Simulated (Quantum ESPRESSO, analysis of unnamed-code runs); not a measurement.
Records of electronic-structure calculations.

### AlH3 (R-3c), nudged elastic band: V_H hop (2.5 Å) (q = +1) (Quantum ESPRESSO)

The cell holds 63 atoms: 16 Al and 47 H. Cell: a = 9.315 Å, b = 9.315 Å, c = 9.315 Å, α = 55.6°, β = 55.6°, γ = 55.6°. It derives from AlH3 (space group R-3c). Nearest the centre at fractional (0.500, 0.505, 0.745): H45 at 1.25 Å, H42 at 2.02 Å, H30 at 2.06 Å, H28 at 2.14 Å, Al25 at 2.15 Å, H47 at 2.21 Å, Al57 at 2.31 Å, Al40 at 2.48 Å. The cell carries charge +1.

```yaml
method: Quantum ESPRESSO plane-wave DFT, PBEsol, GBRV 1.5 PBEsol potentials; relaxation of all atoms of a defect supercell at fixed charge in a uniform background (and 1 further level or step)
program: Quantum ESPRESSO 7.5
settings_of_one_run: cutoff 544.228 eV, 51 bands, potential files Al: al_pbesol_v1.uspp.F.UPF, H: h_pbesol_v1.4.uspp.F.UPF, valence Al: 3.0, H: 1.0 e, potential kinds Al: us, H: us, k points zone centre
cost: 3 runs, 8.7 min in all on 4 MPI ranks of Arm Neoverse V1, shared host (the runs of this entry)
notes: The cell carries charge +1 in a uniform background. The program’s warnings: negative rho. Limits: sampling at the zone centre alone can move energies of charged and open-shell states by tenths of an eV or more in cells of this size; periodic copies of the defect are only 8.7 Å apart.
barrier_forward: 0.89 eV
barrier_backward: 0.89 eV
end_less_start: 0.00 eV
hop_length: 2.52 Å
band_iterations_as_the_log_counts_them: 16
```

The top of the band lies 0.89 eV above the start and 0.89 eV above the end, which are alike in energy and neighbours. For hydrogen, zero-point energy and tunnelling change the rate much, so no rate follows from this barrier alone.

[Logs are printed without paths, hosts, clocks, repeated set-up lines and the standing remarks that a program may print on its own settings, such as how far it seeks lower states.]

[Hosts, paths, dates, database ids (printed as entryN), source tags and the programs' standing remarks are cut or masked in the printed files.]
